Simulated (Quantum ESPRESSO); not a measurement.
# LiH (Fm-3m): a volume series of phonon spectra, part 3 of 8

Wanted: mode Grüneisen parameters of LiH and a free-energy fit over volumes.

Measurements to reproduce:
- heat capacity C_P per formula unit 28.1 J/mol/K and bulk modulus 33.7 GPa near room temperature (given in “High-Throughput Prediction of Finite-Temperature Properties using the Quasi-Harmonic Approximation”, 2016, arXiv:1603.06924)

Quantum ESPRESSO 7.5; DFT LDA, scalar-relativistic, plane waves, GBRV ultrasoft pseudopotentials.

So far. Step 2 (A first coarse run): The start is under -4.0 GPa at this level and looks like an insulator or semiconductor on this mesh. Step 3 (Relaxation): After the last step pw.x solved the final cell once more on a basis chosen for it, which moves the energy without moving the atoms.

The database entry behind the starting cell differs from later determinations by our own check (the deuteride, about 0.2 % short), so it need not match the best structure at ambient conditions.

### 4. Self-consistent run

A tight ground state at this cell gives the energy and pressure of this member.

File scf.in:

```
 &control
    calculation='scf',
    prefix='x',
    outdir='./tmp',
    pseudo_dir='./pseudo',
    tprnfor=.true.,
    tstress=.true.,
 /
 &system
    ibrav=0,
    nat=2,
    ntyp=2,
    ecutwfc=45.0,
    ecutrho=270.0,
    occupations='fixed',
    nbnd=4,
 /
 &electrons
    conv_thr=1.0d-12,
    mixing_beta=0.7,
    electron_maxstep=100,
 /
ATOMIC_SPECIES
 Li      6.9400  Li.upf
 H       1.0080  H.upf
CELL_PARAMETERS angstrom
     0.000000000    1.955100079    1.955100079
     1.955100079    0.000000000    1.955100079
     1.955100079    1.955100079    0.000000000
ATOMIC_POSITIONS crystal
 Li     0.000000000   0.000000000   0.000000000
 H      0.500000000   0.500000000   0.500000000
K_POINTS automatic
 12 12 12 0 0 0
```

Launch:

```bash
OMP_NUM_THREADS=1 mpirun -n 8 pw.x -nk 8 -in scf.in > scf.out
```

Log:

```text
[banner, memory and clock lines left out]
Program PWSCF v.7.5

     Message from routine setup:
     using ibrav=0 with symmetry is DISCOURAGED, use correct ibrav instead

     G-vector sticks info

     bravais-lattice index     =            0
     lattice parameter (alat)  =       5.2250  a.u.
     unit-cell volume          =     100.8634 (a.u.)^3
     number of atoms/cell      =            2
     number of atomic types    =            2
     number of electrons       =         4.00
     number of Kohn-Sham states=            4
     kinetic-energy cutoff     =      45.0000  Ry
     charge density cutoff     =     270.0000  Ry
     scf convergence threshold =      1.0E-12
     mixing beta               =       0.7000
     number of iterations used =            8  plain     mixing
     Exchange-correlation=  SLA  PZ   NOGX NOGC
                           (   1   1   0   0   0   0   0)

     celldm(1)=   5.224959  celldm(2)=   0.000000  celldm(3)=   0.000000
     celldm(4)=   0.000000  celldm(5)=   0.000000  celldm(6)=   0.000000

     crystal axes: (cart. coord. in units of alat)
               a(1) = (   0.000000   0.707107   0.707107 )
               a(2) = (   0.707107   0.000000   0.707107 )
               a(3) = (   0.707107   0.707107   0.000000 )

     reciprocal axes: (cart. coord. in units 2 pi/alat)
               b(1) = ( -0.707107  0.707107  0.707107 )
               b(2) = (  0.707107 -0.707107  0.707107 )
               b(3) = (  0.707107  0.707107 -0.707107 )

     PseudoPot. # 1 for Li read from file:
     ./pseudo/Li.upf
     Pseudo is Ultrasoft, Zval =  3.0
     Using radial grid of  751 points,  5 beta functions with:
                l(1) =   0
                l(2) =   0
                l(3) =   0
                l(4) =   1
                l(5) =   1
     Q(r) pseudized with 10 coefficients,  rinner =    1.150   1.150   1.150

     PseudoPot. # 2 for H  read from file:
     ./pseudo/H.upf
     Pseudo is Ultrasoft, Zval =  1.0
     Using radial grid of  615 points,  2 beta functions with:
                l(1) =   0
                l(2) =   0
     Q(r) pseudized with  8 coefficients,  rinner =    0.700

     atomic species   valence    mass     pseudopotential
     Li                3.00     6.94000     Li( 1.00)
     H                 1.00     1.00800     H ( 1.00)

     48 Sym. Ops., with inversion, found

   Cartesian axes

     site n.     atom                  positions (alat units)
         1        Li     tau(   1) = (   0.0000000   0.0000000   0.0000000  )
         2        H      tau(   2) = (   0.7071068   0.7071068   0.7071068  )

     number of k points=    72
                       cart. coord. in units 2pi/alat
        k(    1) = (   0.0000000   0.0000000   0.0000000), wk =   0.0011574
        k(    2) = (   0.0589256   0.0589256  -0.0589256), wk =   0.0092593
        k(    3) = (   0.1178511   0.1178511  -0.1178511), wk =   0.0092593
        k(    4) = (   0.1767767   0.1767767  -0.1767767), wk =   0.0092593
        k(    5) = (   0.2357023   0.2357023  -0.2357023), wk =   0.0092593
        k(    6) = (   0.2946278   0.2946278  -0.2946278), wk =   0.0092593
        k(    7) = (  -0.3535534  -0.3535534   0.3535534), wk =   0.0046296
        k(    8) = (   0.1178511   0.0000000  -0.0000000), wk =   0.0069444
        k(    9) = (   0.1767767   0.0589256  -0.0589256), wk =   0.0277778
        k(   10) = (   0.2357023   0.1178511  -0.1178511), wk =   0.0277778
        k(   11) = (   0.2946278   0.1767767  -0.1767767), wk =   0.0277778
        k(   12) = (   0.3535534   0.2357023  -0.2357023), wk =   0.0277778
        k(   13) = (  -0.2946278  -0.4124790   0.4124790), wk =   0.0277778
        k(   14) = (  -0.2357023  -0.3535534   0.3535534), wk =   0.0277778
        k(   15) = (  -0.1767767  -0.2946278   0.2946278), wk =   0.0277778
        k(   16) = (  -0.1178511  -0.2357023   0.2357023), wk =   0.0277778
[...]
k(   65) = (  -0.2357023  -0.4714045   0.7071068), wk =   0.0277778
        k(   66) = (  -0.1767767  -0.4124790   0.6481812), wk =   0.0555556
        k(   67) = (  -0.1178511  -0.3535534   0.5892557), wk =   0.0277778
        k(   68) = (  -0.1178511  -0.4714045   0.7071068), wk =   0.0277778
        k(   69) = (  -0.0589256  -0.4124790   0.6481812), wk =   0.0555556
        k(   70) = (   0.0000000  -0.3535534   0.5892557), wk =   0.0277778
        k(   71) = (  -0.7071068   0.2357023   0.0000000), wk =   0.0138889
        k(   72) = (  -0.7071068   0.3535534   0.0000000), wk =   0.0069444

     Dense  grid:     7631 G-vectors     FFT dimensions: (  27,  27,  27)

     Smooth grid:     4111 G-vectors     FFT dimensions: (  24,  24,  24)

     Initial potential from superposition of free atoms

     starting charge       3.5492, renormalised to       4.0000
     Starting wfcs are    6 randomized atomic wfcs

     per-process dynamical memory:     9.6 Mb

     Self-consistent Calculation

     iteration #  1     ecut=    45.00 Ry     beta= 0.70
     Davidson diagonalization with overlap
     ethr =  1.00E-02,  avg # of iterations =  2.6

     total energy              =     -15.49620002 Ry
     estimated scf accuracy    <       0.15033964 Ry

     iteration #  2     ecut=    45.00 Ry     beta= 0.70
     Davidson diagonalization with overlap
     ethr =  3.76E-03,  avg # of iterations =  1.0

     total energy              =     -15.51152239 Ry
     estimated scf accuracy    <       0.00353505 Ry

     iteration #  3     ecut=    45.00 Ry     beta= 0.70
     Davidson diagonalization with overlap
     ethr =  8.84E-05,  avg # of iterations =  2.6

     total energy              =     -15.51351785 Ry
     estimated scf accuracy    <       0.00009355 Ry

     iteration #  4     ecut=    45.00 Ry     beta= 0.70
     Davidson diagonalization with overlap
     ethr =  2.34E-06,  avg # of iterations =  3.6

     total energy              =     -15.51354999 Ry
     estimated scf accuracy    <       0.00000133 Ry

     iteration #  5     ecut=    45.00 Ry     beta= 0.70
     Davidson diagonalization with overlap
     ethr =  3.32E-08,  avg # of iterations =  3.0

     total energy              =     -15.51355112 Ry
     estimated scf accuracy    <       0.00000006 Ry

     iteration #  6     ecut=    45.00 Ry     beta= 0.70
     Davidson diagonalization with overlap
     ethr =  1.59E-09,  avg # of iterations =  1.8

     total energy              =     -15.51355113 Ry
     estimated scf accuracy    <          1.1E-09 Ry

     iteration #  7     ecut=    45.00 Ry     beta= 0.70
     Davidson diagonalization with overlap
     ethr =  2.70E-11,  avg # of iterations =  2.8

     total energy              =     -15.51355113 Ry
     estimated scf accuracy    <          1.8E-09 Ry

     iteration #  8     ecut=    45.00 Ry     beta= 0.70
     Davidson diagonalization with overlap
     ethr =  2.70E-11,  avg # of iterations =  1.8

     total energy              =     -15.51355113 Ry
     estimated scf accuracy    <          2.0E-11 Ry

     iteration #  9     ecut=    45.00 Ry     beta= 0.70
     Davidson diagonalization with overlap
     ethr =  5.10E-13,  avg # of iterations =  2.7

     total energy              =     -15.51355113 Ry
     estimated scf accuracy    <          4.0E-12 Ry

     iteration # 10     ecut=    45.00 Ry     beta= 0.70
     Davidson diagonalization with overlap
     ethr =  1.00E-13,  avg # of iterations =  1.2

     End of self-consistent calculation

          k = 0.0000 0.0000 0.0000 (   531 PWs)   bands (ev):

   -42.3591  -4.8154  18.1466  19.1852

          k = 0.0589 0.0589-0.0589 (   531 PWs)   bands (ev):

   -42.3544  -4.6919  16.7379  18.6871

          k = 0.1179 0.1179-0.1179 (   525 PWs)   bands (ev):

   -42.3417  -4.3266  13.8307  17.7090

          k = 0.1768 0.1768-0.1768 (   522 PWs)   bands (ev):

   -42.3244  -3.7419  10.8747  16.7062

          k = 0.2357 0.2357-0.2357 (   516 PWs)   bands (ev):

   -42.3070  -3.0043   8.3417  15.8948

          k = 0.2946 0.2946-0.2946 (   516 PWs)   bands (ev):

   -42.2943  -2.2925   6.5253  15.3776

          k =-0.3536-0.3536 0.3536 (   502 PWs)   bands (ev):

   -42.2897  -1.9684   5.8292  15.2007

          k = 0.1179 0.0000-0.0000 (   532 PWs)   bands (ev):

   -42.3529  -4.6492  17.0190  17.8846

          k = 0.1768 0.0589-0.0589 (   523 PWs)   bands (ev):

   -42.3429  -4.3596  14.8253  17.0232

          k = 0.2357 0.1179-0.1179 (   523 PWs)   bands (ev):

   -42.3272  -3.8375  11.8561  16.0148

          k = 0.2946 0.1768-0.1768 (   513 PWs)   bands (ev):

   -42.3098  -3.1291   9.1531  15.0870

          k = 0.3536 0.2357-0.2357 (   515 PWs)   bands (ev):

   -42.2956  -2.3649   7.0514  14.3912

          k =-0.2946-0.4125 0.4125 (   512 PWs)   bands (ev):

   -42.2883  -1.8542   5.9243  13.9846

          k =-0.2357-0.3536 0.3536 (   512 PWs)   bands (ev):

   -42.2898  -1.9721   6.1680  13.8781

          k =-0.1768-0.2946 0.2946 (   512 PWs)   bands (ev):

   -42.2998  -2.6173   7.6781  14.0549

          k =-0.1179-0.2357 0.2357 (   510 PWs)   bands (ev):

   -42.3156  -3.3865  10.0222  14.4873

          k =-0.0589-0.1768 0.1768 (   517 PWs)   bands (ev):

[...]
k =-0.0000-0.1179 0.1179 (   527 PWs)   bands (ev):

[...]
k = 0.2357 0.0000-0.0000 (   516 PWs)   bands (ev):

[...]
k = 0.2946 0.0589-0.0589 (   521 PWs)   bands (ev):

[...]
k = 0.3536 0.1179-0.1179 (   517 PWs)   bands (ev):

[...]
k = 0.4125 0.1768-0.1768 (   514 PWs)   bands (ev):

[...]
k =-0.2357-0.4714 0.4714 (   516 PWs)   bands (ev):

[...]
k =-0.1768-0.4125 0.4125 (   519 PWs)   bands (ev):

[...]
k =-0.1179-0.3536 0.3536 (   513 PWs)   bands (ev):

[...]
k =-0.0589-0.2946 0.2946 (   515 PWs)   bands (ev):

[...]
k = 0.0000-0.2357 0.2357 (   521 PWs)   bands (ev):

[...]
k = 0.3536 0.0000 0.0000 (   504 PWs)   bands (ev):

[...]
k = 0.4125 0.0589-0.0589 (   514 PWs)   bands (ev):

[...]
k = 0.4714 0.1179-0.1179 (   515 PWs)   bands (ev):

[...]
k =-0.1768-0.5303 0.5303 (   516 PWs)   bands (ev):

[...]
k =-0.1179-0.4714 0.4714 (   512 PWs)   bands (ev):

[...]
k =-0.0589-0.4125 0.4125 (   516 PWs)   bands (ev):

[...]
k = 0.0000-0.3536 0.3536 (   512 PWs)   bands (ev):

[...]
k = 0.4714 0.0000-0.0000 (   512 PWs)   bands (ev):

[...]
k = 0.5303 0.0589-0.0589 (   507 PWs)   bands (ev):

[...]
k =-0.1179-0.5893 0.5893 (   513 PWs)   bands (ev):

[...]
k =-0.0589-0.5303 0.5303 (   510 PWs)   bands (ev):

[...]
k = 0.5893 0.0000-0.0000 (   504 PWs)   bands (ev):

[...]
k = 0.0000-0.5893 0.5893 (   500 PWs)   bands (ev):

[...]
k =-0.7071 0.0000 0.0000 (   524 PWs)   bands (ev):

[...]
k = 0.2357 0.1179 0.0000 (   520 PWs)   bands (ev):

[...]
k = 0.2946 0.1768-0.0589 (   517 PWs)   bands (ev):

[...]
k = 0.3536 0.2357-0.1179 (   516 PWs)   bands (ev):

[...]
k = 0.3536 0.1179 0.0000 (   515 PWs)   bands (ev):

[...]
k = 0.4125 0.1768-0.0589 (   515 PWs)   bands (ev):

[...]
k = 0.0000-0.2357 0.3536 (   514 PWs)   bands (ev):

[...]
k = 0.4714 0.1179-0.0000 (   515 PWs)   bands (ev):

[...]
k =-0.1179-0.5893 0.7071 (   505 PWs)   bands (ev):

[...]
k =-0.0589-0.5303 0.6482 (   507 PWs)   bands (ev):

[...]
k =-0.0000-0.4714 0.5893 (   510 PWs)   bands (ev):

[...]
k =-0.7071 0.1179-0.0000 (   498 PWs)   bands (ev):

[...]
k =-0.2357-0.4714 0.7071 (   512 PWs)   bands (ev):

   -42.2850  -1.5350   8.2367   8.8687

          k =-0.1768-0.4125 0.6482 (   508 PWs)   bands (ev):

   -42.2767  -0.6923   6.6801   8.1361

          k =-0.1179-0.3536 0.5893 (   510 PWs)   bands (ev):

   -42.2737  -0.2813   5.9387   7.9729

          k =-0.1179-0.4714 0.7071 (   505 PWs)   bands (ev):

   -42.2729  -0.1222   5.9069   8.0702

          k =-0.0589-0.4125 0.6482 (   511 PWs)   bands (ev):

   -42.2698   0.4105   5.5337   7.0911

          k = 0.0000-0.3536 0.5893 (   511 PWs)   bands (ev):

   -42.2712   0.1187   6.2316   6.7740

          k =-0.7071 0.2357 0.0000 (   506 PWs)   bands (ev):

   -42.2685   0.7937   4.6329   7.8033

          k =-0.7071 0.3536 0.0000 (   516 PWs)   bands (ev):

   -42.2684   0.7218   5.9641   5.9641

     highest occupied, lowest unoccupied level (ev):     1.0228    3.5618

!    total energy              =     -15.51355113 Ry
     estimated scf accuracy    <          8.1E-13 Ry

     The total energy is the sum of the following terms:
     one-electron contribution =      -7.66951445 Ry
     hartree contribution      =       3.19947303 Ry
     xc contribution           =      -3.95384296 Ry
     ewald contribution        =      -7.08966676 Ry

     convergence has been achieved in  10 iterations

     Forces acting on atoms (cartesian axes, Ry/au):

     atom    1 type  1   force =    -0.00000000    0.00000000   -0.00000000
     atom    2 type  2   force =     0.00000000    0.00000000    0.00000000

     Total force =     0.000000     Total SCF correction =     0.000000

     Computing stress (Cartesian axis) and pressure

          total   stress  (Ry/bohr**3)                   (kbar)     P=       -0.05
  -0.00000034   0.00000000   0.00000000           -0.05        0.00        0.00
   0.00000000  -0.00000034   0.00000000            0.00       -0.05        0.00
   0.00000000   0.00000000  -0.00000034            0.00        0.00       -0.05

     XML data file, charge density, pseudopotentials, collected wavefunctions
```

The job ended after 1.2 s (8 MPI ranks of Arm Neoverse V1, shared host; 8.9 s of CPU time).

This step gave:

* pressure: -0.005 GPa

On a basis chosen for the relaxed cell the pressure is -0.005 GPa, small enough for phonons.

[end of part 3 of 8]

[Logs are printed without paths, hosts, clocks, repeated set-up lines and the standing remarks that a program may print on its own settings, such as how far it seeks lower states.]

[Hosts, paths, dates, database ids (printed as entryN), source tags and the programs' standing remarks are cut or masked in the printed files.]

[A step with changed settings may run another functional than the one named; its input shows which.]

[Pressures of single members of a volume series are the stress at the run's cutoff; with an incomplete basis they can lie off −dE/dV of the same runs, and they are not shown converged.]
